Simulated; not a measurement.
**CaO (Fm-3m): Sb_O, q = +1**

Aim: the structure, spin and electronic states of Sb_O in CaO (Fm-3m) with charge +1. The model is a cell of 54 host atoms with 1 O taken out and 1 Sb put in.

Program: an electronic-structure code. Level of theory: plane-wave PAW DFT, r2SCAN; relaxation and single points of a defect supercell at fixed charge in a uniform background. Results are calculated unless marked as measured.

## 1. The starting structure

The cell holds 54 atoms: 27 Ca, 26 O and 1 Sb. Cell: a = 10.173 Å, b = 10.173 Å, c = 10.173 Å, α = 60.0°, β = 60.0°, γ = 60.0°. It derives from CaO (space group Fm-3m). Nearest the centre at fractional (0.500, 0.500, 0.500): Sb28 at 0.00 Å, Ca51 at 2.40 Å, Ca47 at 2.40 Å, Ca35 at 2.40 Å, Ca45 at 2.40 Å, Ca29 at 2.40 Å, Ca33 at 2.40 Å, O22 at 3.39 Å. The cell carries charge +1.

Known beforehand: the electronic dielectric constant, 3.85, and the static one, 16.67, computed on the host (DFPT, PBEsol, on the r2SCAN cell), and a cell off the functional's own equilibrium shifts the ionic part.

The cell's shortest repeat is 10.2 Å.

## 2. Relaxation, r2SCAN

Random displacements of about 0.05 Å break the site symmetry at the start, so that the relaxation can reach a distorted minimum if there is one. Forces are taken at one point at (¼, ¼, ¼). The cell holds 1 electron fewer than the neutral one, with a uniform background that keeps it neutral on the whole.

A first try with fixed occupations did not converge (60 cycles in all, 68 s). This run has a Fermi–Dirac width of 0.01 eV.

qp1.relax_smeared/input.yaml

```yaml
crystal:
  lattice:
    - [0.0, 7.19307716, 7.19307716]
    - [7.19307716, 0.0, 7.19307716]
    - [7.19307716, 7.19307716, 0.0]
  atoms:
    - { symbol: Ca, position: [0.0, 0.0, 0.0] }
    - { symbol: O, position: [0.16666667, 0.16666667, 0.16666667] }
    - { symbol: Ca, position: [0.0, 0.0, 0.33333333] }
    - { symbol: O, position: [0.16666667, 0.16666667, 0.5] }
    - { symbol: Ca, position: [0.0, 0.0, 0.66666667] }
    - { symbol: O, position: [0.16666667, 0.16666667, 0.83333333] }
    - { symbol: Ca, position: [0.0, 0.33333333, 0.0] }
    - { symbol: O, position: [0.16666667, 0.5, 0.16666667] }
    - { symbol: Ca, position: [0.0, 0.33333333, 0.33333333] }
    - { symbol: O, position: [0.16666667, 0.5, 0.5] }
    - { symbol: Ca, position: [0.0, 0.33333333, 0.66666667] }
    - { symbol: O, position: [0.16666667, 0.5, 0.83333333] }
    - { symbol: Ca, position: [0.0, 0.66666667, 0.0] }
    - { symbol: O, position: [0.16666667, 0.83333333, 0.16666667] }
    - { symbol: Ca, position: [0.0, 0.66666667, 0.33333333] }
    - { symbol: O, position: [0.16666667, 0.83333333, 0.5] }
    - { symbol: Ca, position: [0.0, 0.66666667, 0.66666667] }
    - { symbol: O, position: [0.16666667, 0.83333333, 0.83333333] }
    - { symbol: Ca, position: [0.33333333, 0.0, 0.0] }
    - { symbol: O, position: [0.5, 0.16666667, 0.16666667] }
    - { symbol: Ca, position: [0.33333333, 0.0, 0.33333333] }
    - { symbol: O, position: [0.5, 0.16666667, 0.5] }
    - { symbol: Ca, position: [0.33333333, 0.0, 0.66666667] }
    - { symbol: O, position: [0.5, 0.16666667, 0.83333333] }
    - { symbol: Ca, position: [0.33333333, 0.33333333, 0.0] }
    - { symbol: O, position: [0.5, 0.5, 0.16666667] }
    - { symbol: Ca, position: [0.33333333, 0.33333333, 0.33333333] }
    - { symbol: Sb, position: [0.5, 0.5, 0.5] }
    - { symbol: Ca, position: [0.33333333, 0.33333333, 0.66666667] }
    - { symbol: O, position: [0.5, 0.5, 0.83333333] }
    - { symbol: Ca, position: [0.33333333, 0.66666667, 0.0] }
    - { symbol: O, position: [0.5, 0.83333333, 0.16666667] }
    - { symbol: Ca, position: [0.33333333, 0.66666667, 0.33333333] }
    - { symbol: O, position: [0.5, 0.83333333, 0.5] }
    - { symbol: Ca, position: [0.33333333, 0.66666667, 0.66666667] }
    - { symbol: O, position: [0.5, 0.83333333, 0.83333333] }
    - { symbol: Ca, position: [0.66666667, 0.0, 0.0] }
    - { symbol: O, position: [0.83333333, 0.16666667, 0.16666667] }
    - { symbol: Ca, position: [0.66666667, 0.0, 0.33333333] }
    - { symbol: O, position: [0.83333333, 0.16666667, 0.5] }
    - { symbol: Ca, position: [0.66666667, 0.0, 0.66666667] }
    - { symbol: O, position: [0.83333333, 0.16666667, 0.83333333] }
    - { symbol: Ca, position: [0.66666667, 0.33333333, 0.0] }
    - { symbol: O, position: [0.83333333, 0.5, 0.16666667] }
    - { symbol: Ca, position: [0.66666667, 0.33333333, 0.33333333] }
    - { symbol: O, position: [0.83333333, 0.5, 0.5] }
    - { symbol: Ca, position: [0.66666667, 0.33333333, 0.66666667] }
    - { symbol: O, position: [0.83333333, 0.5, 0.83333333] }
    - { symbol: Ca, position: [0.66666667, 0.66666667, 0.0] }
    - { symbol: O, position: [0.83333333, 0.83333333, 0.16666667] }
    - { symbol: Ca, position: [0.66666667, 0.66666667, 0.33333333] }
    - { symbol: O, position: [0.83333333, 0.83333333, 0.5] }
    - { symbol: Ca, position: [0.66666667, 0.66666667, 0.66666667] }
    - { symbol: O, position: [0.83333333, 0.83333333, 0.83333333] }
  host:
    repeats: [3, 3, 3]
    atoms:
      - { symbol: Ca, position: [0.0, 0.0, 0.0] }
      - { symbol: O, position: [0.5, 0.5, 0.5] }
total_charge: 1
basis:
  ecutwfc: 500
  xc_grid: 2
hamiltonian:
  xc: r2scan
  pseudopotentials: { kind: paw, paw: { folder: soft_1 } }
kpoints:
  mp_grid: { grid: [1, 1, 1], shift: [0.25, 0.25, 0.25] }
scf:
  occupations: { method: fermi_dirac, width: 0.01 }
  max_iter: 60
output:
  forces: true
  charged_corrections:
    epsilon: 3.85
    static_epsilon: 16.67
    defect_position: [0.5, 0.5, 0.5]
relax:
  f_tol: 0.02
  max_steps: 80
  random_displacement: { amplitude: 0.05, seed: 3752 }
checkpoint:
  write: "../qp1.relax_smeared.run"
  compress: false
  write_wavefunctions: true
  write_every: 100000
```

Command:

```bash
$ dft run input.yaml --threads 4 --pin off --max-ram 15073MiB --backend cpu --events-out ev --progress --plain --runs-dir out
```

Numbers of over 12 decimals in the logs are rounded to 6 here.

Log:

```text
[... repeated set-up lines and file paths are left out, and long positions are rounded to six places ...]
Engine: dft, aarch64-unknown-linux-gnu
Pseudopotentials: kind: paw
Pseudopotential: Ca, paw, valence charge 10, recommended cutoff 500 eV (meta_gga), soft_1/Ca.paw
Pseudopotential: O, paw, valence charge 6, recommended cutoff 500 eV (meta_gga), soft_1/O.paw
Pseudopotential: Sb, paw, valence charge 15, recommended cutoff 500 eV (meta_gga), soft_1/Sb.paw
Functional definition: r2SCAN
  parameter k0 = 0.174
  parameter k1 = 0.065
  parameter a1 = 4.9479
  exchange = r2scan_x(k0 = k0, k1 = k1, a1 = a1)
  correlation = r2scan_c
Crystal: 54 atoms, lattice volume = 744.345 Å³
Basis set: ecut = 500 eV, 18883 PW (Γ), exchange–correlation on 150×150×150 points (8 copies of the dense FFT grid, shifted against one another)
Bands: 274, of which v1, the nominal top of the filled ones, is band 220 counted from 1 (219 counted from 0)
Symmetry: 1 space group operations
k-points: 1
Non-local potential: Ca, projectors of the file, l = 0: 3, l = 1: 2, l = 2: 2
Non-local potential: O, projectors of the file, l = 0: 2, l = 1: 2, l = 2: 1
Non-local potential: Sb, projectors of the file, l = 0: 2, l = 1: 2, l = 2: 2, l = 3: 1
PAW form: soft (Blöchl's): semilocal exchange-correlation on the pseudo side does not see the compensation charge
PAW frozen core: Ca, regenerated for the run's functional (the file was generated under x = pbe(κ = 0.804, μ = 0.219515), c = pbe(β = 0.066725))
PAW frozen core: O, regenerated for the run's functional (the file was generated under x = pbe(κ = 0.804, μ = 0.219515), c = pbe(β = 0.066725))
PAW frozen core: Sb, regenerated for the run's functional (the file was generated under x = pbe(κ = 0.804, μ = 0.219515), c = pbe(β = 0.066725))
PAW one-centre angular grid: Ca, 302 points (default); XC on 160 Gauss nodes
PAW one-centre angular grid: O, 302 points (default); XC on 160 Gauss nodes
PAW one-centre angular grid: Sb, 590 points (default); XC on 160 Gauss nodes
Initial density: superposition of atomic densities (chi_scale 0.1, normalization cell, long waves kept (reshape's long-wave potential 0.34 eV rms))
Initial wavefunctions: pseudopotential atomic-orbital guess
Functional: x = r2scan, c = r2scan; τ floored in thin density (d = 2e-4 eV/Å³)
SCF iter   1: F=—  HF=-70576.041955 eV  |F-HF|=—  |Δ(HF+E_count)|=         —  Δρ=9.92e-2  dr2=9.42e1  dr2_τ=1.76e0  ethr=3.10e-3  ⟨swp⟩=9.0  Hψ=1476  notcnv=0  defer=44
preconditioner: auto → Kerker (q_TF=auto, 2.499 Å⁻¹)  [metal: Δε(μ)=0.013 eV  Ē_g=17.431 eV  σ=0.010 eV  W_gap=0.32  n_scr=180 (ndim 8)  ℏωp=26.4 eV  f_vac=0.000  D(μ)=89.97/eV (n_scr^D=1242)]
SCF iter   2: F=—  HF=-70564.633980 eV  |F-HF|=—  |Δ(HF+E_count)|=    1.14e1  Δρ=3.63e-2  dr2=2.23e1  dr2_τ=1.53e0  ethr=3.10e-3  ⟨swp⟩=3.0  Hψ=514  notcnv=0  defer=47
SCF iter   3: F=—  HF=-70563.444647 eV  |F-HF|=—  |Δ(HF+E_count)|=    1.19e0  Δρ=2.12e-2  dr2=9.89e0  dr2_τ=1.82e-1  ethr=3.10e-3  ⟨swp⟩=3.0  Hψ=542  notcnv=0  defer=47
SCF iter   4: F=—  HF=-70563.650241 eV  |F-HF|=—  |Δ(HF+E_count)|=   2.06e-1  Δρ=1.31e-2  dr2=1.44e0  dr2_τ=7.60e-2  ethr=2.25e-3  ⟨swp⟩=4.0  Hψ=460  notcnv=0  defer=47
SCF iter   5: F=—  HF=-70563.708170 eV  |F-HF|=—  |Δ(HF+E_count)|=   5.79e-2  Δρ=1.01e-2  dr2=1.08e0  dr2_τ=4.60e-2  ethr=3.27e-4  ⟨swp⟩=3.0  Hψ=407  notcnv=0  defer=47
SCF iter   6: F=—  HF=-70563.640761 eV  |F-HF|=—  |Δ(HF+E_count)|=   6.74e-2  Δρ=6.34e-3  dr2=4.84e-1  dr2_τ=1.18e-2  ethr=2.45e-4  ⟨swp⟩=2.0  Hψ=315  notcnv=0  defer=47
SCF iter   7: F=—  HF=-70563.618818 eV  |F-HF|=—  |Δ(HF+E_count)|=   2.19e-2  Δρ=4.17e-3  dr2=2.32e-1  dr2_τ=7.35e-3  ethr=1.10e-4  ⟨swp⟩=2.0  Hψ=315  notcnv=0  defer=47
SCF iter   8: F=—  HF=-70563.597654 eV  |F-HF|=—  |Δ(HF+E_count)|=   2.12e-2  Δρ=2.64e-3  dr2=6.99e-2  dr2_τ=2.18e-3  ethr=5.27e-5  ⟨swp⟩=3.0  Hψ=321  notcnv=0  defer=47
SCF iter   9: F=—  HF=-70563.602113 eV  |F-HF|=—  |Δ(HF+E_count)|=   4.46e-3  Δρ=4.42e-3  dr2=2.07e-1  dr2_τ=5.91e-3  ethr=1.59e-5  ⟨swp⟩=3.0  Hψ=321  notcnv=0  defer=47  recentre
SCF iter  10: F=—  HF=-70563.594691 eV  |F-HF|=—  |Δ(HF+E_count)|=   7.42e-3  Δρ=1.99e-3  dr2=4.35e-2  dr2_τ=6.30e-4  ethr=1.59e-5  ⟨swp⟩=3.0  Hψ=321  notcnv=0  defer=47
SCF iter  11: F=—  HF=-70563.592717 eV  |F-HF|=—  |Δ(HF+E_count)|=   1.97e-3  Δρ=6.27e-4  dr2=3.98e-3  dr2_τ=9.63e-5  ethr=9.89e-6  ⟨swp⟩=3.0  Hψ=234  notcnv=0  defer=47
SCF iter  12: F=—  HF=-70563.594296 eV  |F-HF|=—  |Δ(HF+E_count)|=   1.58e-3  Δρ=6.27e-4  dr2=4.14e-3  dr2_τ=1.40e-4  ethr=9.05e-7  ⟨swp⟩=2.0  Hψ=463  notcnv=0  defer=47
SCF iter  13: F=—  HF=-70563.594177 eV  |F-HF|=—  |Δ(HF+E_count)|=   1.19e-4  Δρ=2.40e-4  dr2=5.69e-4  dr2_τ=1.99e-5  ethr=9.05e-7  ⟨swp⟩=1.0  Hψ=227  notcnv=0  defer=47
SCF iter  14: F=—  HF=-70563.594198 eV  |F-HF|=—  |Δ(HF+E_count)|=   2.11e-5  Δρ=2.45e-4  dr2=6.35e-4  dr2_τ=2.03e-5  ethr=1.29e-7  ⟨swp⟩=2.0  Hψ=308  notcnv=0  defer=47
SCF iter  15: F=—  HF=-70563.594185 eV  |F-HF|=—  |Δ(HF+E_count)|=   1.30e-5  Δρ=1.22e-4  dr2=1.50e-4  dr2_τ=3.20e-6  ethr=1.29e-7  ⟨swp⟩=1.0  Hψ=227  notcnv=0  defer=47
SCF iter  16: F=—  HF=-70563.594184 eV  |F-HF|=—  |Δ(HF+E_count)|=   1.21e-6  Δρ=4.63e-5  dr2=1.88e-5  dr2_τ=7.39e-7  ethr=3.41e-8  ⟨swp⟩=1.0  Hψ=227  notcnv=0  defer=47
SCF iter  17: F=—  HF=-70563.594186 eV  |F-HF|=—  |Δ(HF+E_count)|=   1.81e-6  Δρ=4.50e-5  dr2=2.18e-5  dr2_τ=8.64e-7  ethr=2.27e-9  ⟨swp⟩=4.0  Hψ=774  notcnv=0
SCF iter  18: F=-70563.594183 eV  HF=-70563.594185 eV  |F-HF|=1.95e-6  |Δ(HF+E_count)|=   3.89e-7  Δρ=2.09e-5  dr2=3.89e-6  dr2_τ=1.55e-7  ethr=2.27e-9  ⟨swp⟩=2.0  Hψ=699  notcnv=0
SCF 1 converged in 18 iterations: F = -70563.594183 eV  dr2 = 3.89e-6
  greatest PAW one-centre occupation: 0.996 electrons in one spin orbital (limit 2), on the Sb atom at site 27 (counted from 0), in its partial waves of l = 2
relax step   1: F+E_penalty+E_count = -70563.59418327 eV  Δ(F+E_penalty+E_count) = +0.000e0 eV  max|allowed force component| = 8.856e0 eV/Å  Δτ_max = 0.0000 Å  (18 SCF iters, dr2 threshold 1.00e-5 eV, accepted)
[... the SCF cycles and remarks between the steps are left out from here to the last step ...]
relax step   2: F+E_penalty+E_count = -70569.38641657 eV  Δ(F+E_penalty+E_count) = -5.792e0 eV  max|allowed force component| = 2.949e0 eV/Å  Δτ_max = 0.1949 Å  (13 SCF iters, dr2 threshold 1.00e-4 eV, accepted)
relax step   3: F+E_penalty+E_count = -70570.88965956 eV  Δ(F+E_penalty+E_count) = -1.503e0 eV  max|allowed force component| = 6.416e-1 eV/Å  Δτ_max = 0.1849 Å  (14 SCF iters, dr2 threshold 1.00e-4 eV, accepted)
[...]
SCF iter   2: F=—  HF=-70571.138466 eV  |F-HF|=—  |Δ(HF+E_count)|=   1.25e-1  Δρ=1.08e-2  dr2=1.31e0  dr2_τ=3.84e-2  ethr=1.11e-4  ⟨swp⟩=2.0  Hψ=404  notcnv=0  defer=47
SCF iter   3: F=—  HF=-70571.026470 eV  |F-HF|=—  |Δ(HF+E_count)|=   1.12e-1  Δρ=5.57e-3  dr2=3.63e-1  dr2_τ=5.05e-3  ethr=1.11e-4  ⟨swp⟩=2.0  Hψ=315  notcnv=0  defer=47
SCF iter   4: F=—  HF=-70571.014049 eV  |F-HF|=—  |Δ(HF+E_count)|=   1.24e-2  Δρ=4.10e-3  dr2=1.95e-1  dr2_τ=2.13e-3  ethr=8.24e-5  ⟨swp⟩=1.0  Hψ=227  notcnv=0  defer=47
SCF iter   5: F=—  HF=-70571.007285 eV  |F-HF|=—  |Δ(HF+E_count)|=   6.76e-3  Δρ=5.32e-4  dr2=3.01e-3  dr2_τ=7.65e-5  ethr=4.44e-5  ⟨swp⟩=1.0  Hψ=227  notcnv=0  defer=47
SCF iter   6: F=—  HF=-70571.008819 eV  |F-HF|=—  |Δ(HF+E_count)|=   1.53e-3  Δρ=2.22e-3  dr2=5.71e-2  dr2_τ=9.61e-4  ethr=6.83e-7  ⟨swp⟩=2.0  Hψ=420  notcnv=0  defer=47
SCF iter   7: F=—  HF=-70571.007478 eV  |F-HF|=—  |Δ(HF+E_count)|=   1.34e-3  Δρ=9.33e-4  dr2=1.03e-2  dr2_τ=1.29e-4  ethr=6.83e-7  ⟨swp⟩=2.0  Hψ=420  notcnv=0  defer=47
SCF iter   8: F=—  HF=-70571.007682 eV  |F-HF|=—  |Δ(HF+E_count)|=   2.04e-4  Δρ=1.30e-3  dr2=2.01e-2  dr2_τ=2.08e-4  ethr=6.83e-7  ⟨swp⟩=2.0  Hψ=228  notcnv=0  defer=47
SCF iter   9: F=—  HF=-70571.007344 eV  |F-HF|=—  |Δ(HF+E_count)|=   3.37e-4  Δρ=6.95e-4  dr2=5.71e-3  dr2_τ=7.89e-5  ethr=6.83e-7  ⟨swp⟩=2.0  Hψ=309  notcnv=0  defer=47
SCF iter  10: F=—  HF=-70571.007197 eV  |F-HF|=—  |Δ(HF+E_count)|=   1.47e-4  Δρ=3.01e-4  dr2=1.08e-3  dr2_τ=1.11e-5  ethr=6.83e-7  ⟨swp⟩=1.0  Hψ=227  notcnv=0  defer=47
SCF iter  11: F=—  HF=-70571.007154 eV  |F-HF|=—  |Δ(HF+E_count)|=   4.34e-5  Δρ=1.90e-4  dr2=4.29e-4  dr2_τ=4.33e-6  ethr=2.44e-7  ⟨swp⟩=2.0  Hψ=307  notcnv=0  defer=47
SCF iter  12: F=—  HF=-70571.007162 eV  |F-HF|=—  |Δ(HF+E_count)|=   7.88e-6  Δρ=7.26e-5  dr2=6.16e-5  dr2_τ=3.67e-7  ethr=9.75e-8  ⟨swp⟩=1.0  Hψ=227  notcnv=0  defer=47
SCF iter  13: F=—  HF=-70571.008587 eV  |F-HF|=—  |Δ(HF+E_count)|=   1.43e-3  Δρ=1.12e-5  dr2=1.37e-6  dr2_τ=1.70e-8  ethr=1.40e-8  ⟨swp⟩=1.0  Hψ=274  notcnv=0  defer=47
SCF iter  14: F=—  HF=-70571.008587 eV  |F-HF|=—  |Δ(HF+E_count)|=   4.18e-8  Δρ=1.03e-5  dr2=1.21e-6  dr2_τ=2.45e-8  ethr=3.12e-10  ⟨swp⟩=2.0  Hψ=309  notcnv=0  defer=47
SCF iter  15: F=-70571.008587 eV  HF=-70571.008587 eV  |F-HF|=2.84e-8  |Δ(HF+E_count)|=   3.41e-8  Δρ=2.37e-6  dr2=5.48e-8  dr2_τ=2.06e-9  ethr=2.27e-11  ⟨swp⟩=3.0  Hψ=830  notcnv=0
SCF 10 converged in 15 iterations: F = -70571.008587 eV  dr2 = 5.48e-8
relax step  10: F+E_penalty+E_count = -70571.00858677 eV  Δ(F+E_penalty+E_count) = -2.769e-4 eV  max|allowed force component| = 1.466e-2 eV/Å  Δτ_max = 0.0106 Å  (15 SCF iters, accepted)
NSCF: frozen V_eff on 1 k-points
the band table was solved once a step of the walk had ended and its energy, with any forces and stress, was formed, with the checks that follow a solve (1146 applications of the Hamiltonian). They found nothing against the state; [...]
iter 1 solved again at ethr=1.26e-11 eV; its pass at ethr=3.10e-3 eV (dr2=5.56e-8 eV) is discarded
SCF iter   1: F=—  HF=-70571.008587 eV  |F-HF|=—  |Δ(HF+E_count)|=         —  Δρ=2.37e-6  dr2=5.48e-8  dr2_τ=2.06e-9  ethr=1.26e-11  ⟨swp⟩=1.0  Hψ=764  notcnv=0
SCF iter   2: F=—  HF=-70571.008587 eV  |F-HF|=—  |Δ(HF+E_count)|=   2.65e-8  Δρ=9.12e-6  dr2=9.58e-7  dr2_τ=1.77e-8  ethr=1.25e-11  ⟨swp⟩=4.0  Hψ=773  notcnv=0  recentre
SCF iter   3: F=-70571.008587 eV  HF=-70571.008587 eV  |F-HF|=5.46e-9  |Δ(HF+E_count)|=   2.61e-8  Δρ=1.16e-6  dr2=1.24e-8  dr2_τ=5.11e-10  ethr=1.25e-11  ⟨swp⟩=2.0  Hψ=779  notcnv=0
SCF 11 converged in 3 iterations: F = -70571.008587 eV  dr2 = 1.24e-8
NSCF: frozen V_eff on 1 k-points
the band table was solved once a step of the walk had ended and its energy, with any forces and stress, was formed, with the checks that follow a solve (890 applications of the Hamiltonian). They found nothing against the state; [...]
SCF converged after 3 iterations
Free energy (F): -70571.008587 eV
Harris-Foulkes:  -70571.008587 eV  (|F-HF|=5.46e-9)
Internal energy: -70570.975105 eV  (E = F + TS)
E sigma→0 (E₀):  -70570.991846 eV
Entropy (-TS):   -0.033482 eV (-0.620 meV/atom)
Fermi energy:    9.165500 eV
--- Per-component energies (eV) ---
  E_band       = -3047.032903
  E_kinetic    = 11533.760575
  E_local      = -24837.117600  (includes V_loc(G=0)·N_el)
  E_nonlocal   = 4157.522364
  E_hartree    = 8367.797273
  E_xc         = -5423.220717
  E_vxc        = -7686.447431  (∫ρ·V_xc dr)
  E_paw        = -32371.238332  (= ΣΔE_a)
  E_vpaw       = -3420.992708  (= ΣTr[D̂ρ^β])
  E_aug_tail   = 0.006981  (compensation charges beyond the density's cutoff)
  E_vtau       = 470.640527  (kinetic-family band-sum trace: ∫τ·v_τ [+ j·A + Jᵃ·Aᵃ] dr)
  E_ewald      = -31992.203266
  E_core_change = -6.282382  (= ΣΔE_core)
  E_smearing   = -0.033482  (= −TS)
  E_closure    = -0.000000  (closes the sum)
  E_deformation_potential = 19.795888  (in the stress; not in F)
  Σ components = -70571.008587   (vs F -70571.008587, Δ=0.00e0)
--- Forces (eV/Å), atoms counted from 1 ---
  atom   1  Ca    -0.00151058    -0.00112703    -0.00110356
  atom   2  O     -0.00019181    -0.00316503    -0.00175997
  [... 9 atoms left out ...]
  atom  12  O     -0.00420214    -0.00422536     0.00238301
  [... 15 atoms left out ...]
  atom  28  Sb    -0.00142038    -0.00056629     0.00039615
  atom  29  Ca    -0.01111330    -0.00612482     0.00272017
  atom  30  O      0.00303216     0.00303017    -0.00491987
  [... 1 atom left out ...]
  atom  32  O     -0.00142372     0.00319765    -0.00361186
  atom  33  Ca    -0.01302479     0.00035515    -0.00621491
  [... 1 atom left out ...]
  atom  35  Ca     0.00103225     0.01024436     0.01143806
  [... 9 atoms left out ...]
  atom  45  Ca     0.00049579    -0.01120934    -0.01104744
  [... 1 atom left out ...]
  atom  47  Ca     0.01358205    -0.00129240     0.00744885
  [... 3 atoms left out ...]
  atom  51  Ca     0.01237395     0.00405604    -0.00037949
  [... 3 atoms left out ...]
  max |Σ_I F_I| component: 5.52e-2 eV/Å
--- Charged-cell corrections in eV (Makov–Payne, q = +1.000 e, ε = 16.670) ---
  F (periodic)     = -70571.008587  (uncorrected; the corrections below are reported, never added to it)
  E_corr1          = +0.137647  (monopole, q²α_M/2εL)
  F Makov-Payne    = -70570.870939  (F + E_corr1; no measured alignment; for a localised charge, not one spread in a band: unchecked)
  no potential alignment in this run, which stands beside a crystal: run the host's input off dft write-host-input, and read the two finished runs by dft place-levels (neither reads a slab, a wire or a sheet, whose cell leaves a vacuum)
--- Band table (eV) ---
  k-point 0: bands = ["-31.1790", "-31.1511", "-31.1351", "-31.1350", [... 266 left out ...] "16.1492", "16.2256", "16.2258", "16.2398"]
--- Relaxed structure (10 steps of the walk, 7 accepted, 0 SCFs on fresh bases) ---
  F+E_penalty+E_count = -70571.00858677 eV   max|allowed force component| = 1.466e-2 eV/Å
  atoms:
    - { symbol: Ca, position: [9.539213708784644e-5, -0.000161, -0.000688] }
    - { symbol: O, position: [0.166330, 0.165980, 0.165375] }
    [... 9 atoms left out ...]
    - { symbol: O, position: [0.164864, 0.499830, 0.834532] }
    [... 15 atoms left out ...]
    - { symbol: Sb, position: [0.500050, 0.499847, 0.499385] }
    - { symbol: Ca, position: [0.311825, 0.311697, 0.684682] }
    - { symbol: O, position: [0.500275, 0.499977, 0.837807] }
    [... 1 atom left out ...]
    - { symbol: O, position: [0.500116, 0.835008, 0.164059] }
    - { symbol: Ca, position: [0.311849, 0.685257, 0.311184] }
    [... 1 atom left out ...]
    - { symbol: Ca, position: [0.314603, 0.688073, 0.687485] }
    [... 9 atoms left out ...]
    - { symbol: Ca, position: [0.685591, 0.311695, 0.311114] }
    [... 1 atom left out ...]
    - { symbol: Ca, position: [0.688461, 0.314352, 0.687354] }
    [... 3 atoms left out ...]
    - { symbol: Ca, position: [0.688426, 0.687891, 0.313846] }
    [... 3 atoms left out ...]
```

The job ended after 4.6 min (4 threads of Arm Neoverse V2, shared host; peak memory 1.9 GiB).

Step by step:

```csv
step,energy less that of the first step (eV),largest force component (eV/Å)
1,0.0000,8.8560
2,-5.7922,2.9492
3,-7.2955,0.6416
4,-6.7291,1.1294
5,-7.4088,0.0563
6,-7.3875,0.1385
7,-7.4138,0.0226
8,-7.4141,0.0208
9,-7.4102,0.0712
10,-7.4144,0.0147
```

Relaxation steps 4, 6, 9 were tried and not accepted.

The atoms that moved most (Å, from the sites as typed, ahead of the random displacement, the mean shift of all atoms taken out):

```csv
atom,dx,dy,dz,length
Ca35,0.310,0.020,0.020,0.312
Ca47,0.019,0.310,0.021,0.311
Ca29,-0.019,-0.021,-0.310,0.311
Ca51,0.019,0.021,0.310,0.311
Ca33,-0.019,-0.309,-0.020,0.311
Ca45,-0.309,-0.019,-0.019,0.310
O18,0.077,-0.003,-0.004,0.077
O42,-0.003,0.077,-0.004,0.077
```

The largest force component ends at 0.0147 eV/Å, within the tolerance of 0.02 eV/Å. The energy fell by 7.41 eV, counted from the randomly displaced start.

Neighbours of Sb28 at the end:

```csv
atom,distance (Å)
Ca35,2.707
Ca29,2.707
Ca47,2.707
Ca33,2.708
Ca51,2.708
Ca45,2.708
O24,3.409
O12,3.409
O16,3.410
O32,3.410
O40,3.411
O44,3.411
O30,3.444
O34,3.445
O22,3.445
O26,3.446
```

(Continued in part 2 of 2.)

[Logs are printed without paths, hosts, clocks, repeated set-up lines and the standing remarks that a program may print on its own settings, such as how far it seeks lower states.]

[Hosts, paths, dates, database ids (printed as entryN), source tags and the programs' standing remarks are cut or masked in the printed files.]

[A defect's name tells the site on which it was built; relaxed atoms can leave that site.]

[For some hosts the program warned that the k-mesh of the response run may be too coarse for force constants and the static dielectric constant; such warnings are not shown here.]
